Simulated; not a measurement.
## NiTe2 (Melonite, P-3m1): vibrational entropy S against temperature, fitted and tested on a withheld row

The database entry behind the starting cell differs from later determinations by our own check (c about 0.7 % long), so it need not match the best structure at ambient conditions.

System: NiTe2 (Melonite, P-3m1), 1 Ni and 2 Te in the cell. Cell as run: a = 3.832, b = 3.832, c = 5.147 Å, angles 90.0, 90.0, 120.0°, 3 atoms. From the study “Lattice dynamics of NiTe2 (Melonite, P-3m1)”.

Method: DFT PBEsol, scalar-relativistic, plane waves, PAW; PAW set soft_1. Settings shared by all rows: cutoff 420 eV, 15×15×10 k-mesh, 3×3×2 q-mesh, Methfessel-Paxton occupations, smearing width 0.2 eV, PAW set soft 1. This run has no spin polarisation, although Ni can carry a moment. The program's warnings: phonon interpolation lacks quadrupole term. The phonon runs are without spin polarisation, although Ni often carries a moment. Spin-orbit coupling is left out, which can matter for the heavy elements here. These are harmonic frequencies at zero temperature: anharmonic shifts, linewidths and thermal expansion are left out.

Harmonic thermodynamic functions per atom, from the density of states. Interpolated from a 3×3×2 q mesh.

Computed values, one withheld:

```
temperature (K)  vibrational entropy S (J/mol-atom/K)
              0                                  0.00
             50                                  5.32
            100                                 15.07
            200                                 29.46
            300                                 38.95
            400                                 45.90
            500                                 51.36
            600                                     ?
            700                                 59.66
            800                                 62.97
            900                                 65.89
           1000                                 68.51
```

Choose a law, fit it, and give the withheld vibrational entropy S (temperature = 600 K).

**Law.** At high temperature the harmonic entropy is S = 3R [ln(T/θ₀) + 1] + b/T², with kθ₀ the geometric mean of ħω, so S − 3R ln T is a straight line in 1/T² (3R = 24.943 J/(mol K), T in K). Only rows from 300 K up are used. In symbols, S − 3R ln T = c0 + c1 (10⁴/T²), with vibrational entropy S in J/mol-atom/K.

**Fit.** Least squares on 7 rows: the means are 0.0388556 for 10⁴/T² and -103.659 for S − 3R ln T; the sums about the means are Sxx = 0.00819644 and Sxy = 0.0383306. So c1 = Sxy/Sxx = 4.6765 and c0 = -103.659 − c1 × 0.0388556 = -103.841.

```
temperature (K)    10⁴/T²  S − 3R ln T  computed     fit  computed − fit
            300   0.11111    -103.3217     38.95  38.950           0.000
            400    0.0625    -103.5475     45.90  45.899           0.001
            500      0.04    -103.6535     51.36  51.360           0.000
            700  0.020408    -103.7462     59.66  59.661          -0.001
            800  0.015625    -103.7669     62.97  62.969           0.001
            900  0.012346    -103.7849     65.89  65.892          -0.002
           1000      0.01    -103.7929     68.51  68.509           0.001
```

The intercept is 3R (1 − ln θ₀), so θ₀ = exp(1 − c0/3R) = 175 K, or 121 cm⁻¹.

**Prediction.** At temperature = 600 K, 10⁴/T² = 0.027778, the fit gives S − 3R ln T = -103.7111, so the law predicts 55.850 J/mol-atom/K. The computed value is 55.85 J/mol-atom/K, within one unit of its last digit of the prediction. The row lies between fitted rows, so this is an interpolation.

The run (DFPT phonons, PBEsol, NiTe2, 3 atoms, k-mesh 15×15×10, cutoff 420 eV, q-mesh 3×3×2) took 7.4 min on 4 threads of AMD EPYC 9R45 (Zen 5), shared host.

[Logs are printed without paths, hosts, clocks, repeated set-up lines and the standing remarks that a program may print on its own settings, such as how far it seeks lower states.]

[Hosts, paths, dates, database ids (printed as entryN), source tags and the programs' standing remarks are cut or masked in the printed files.]
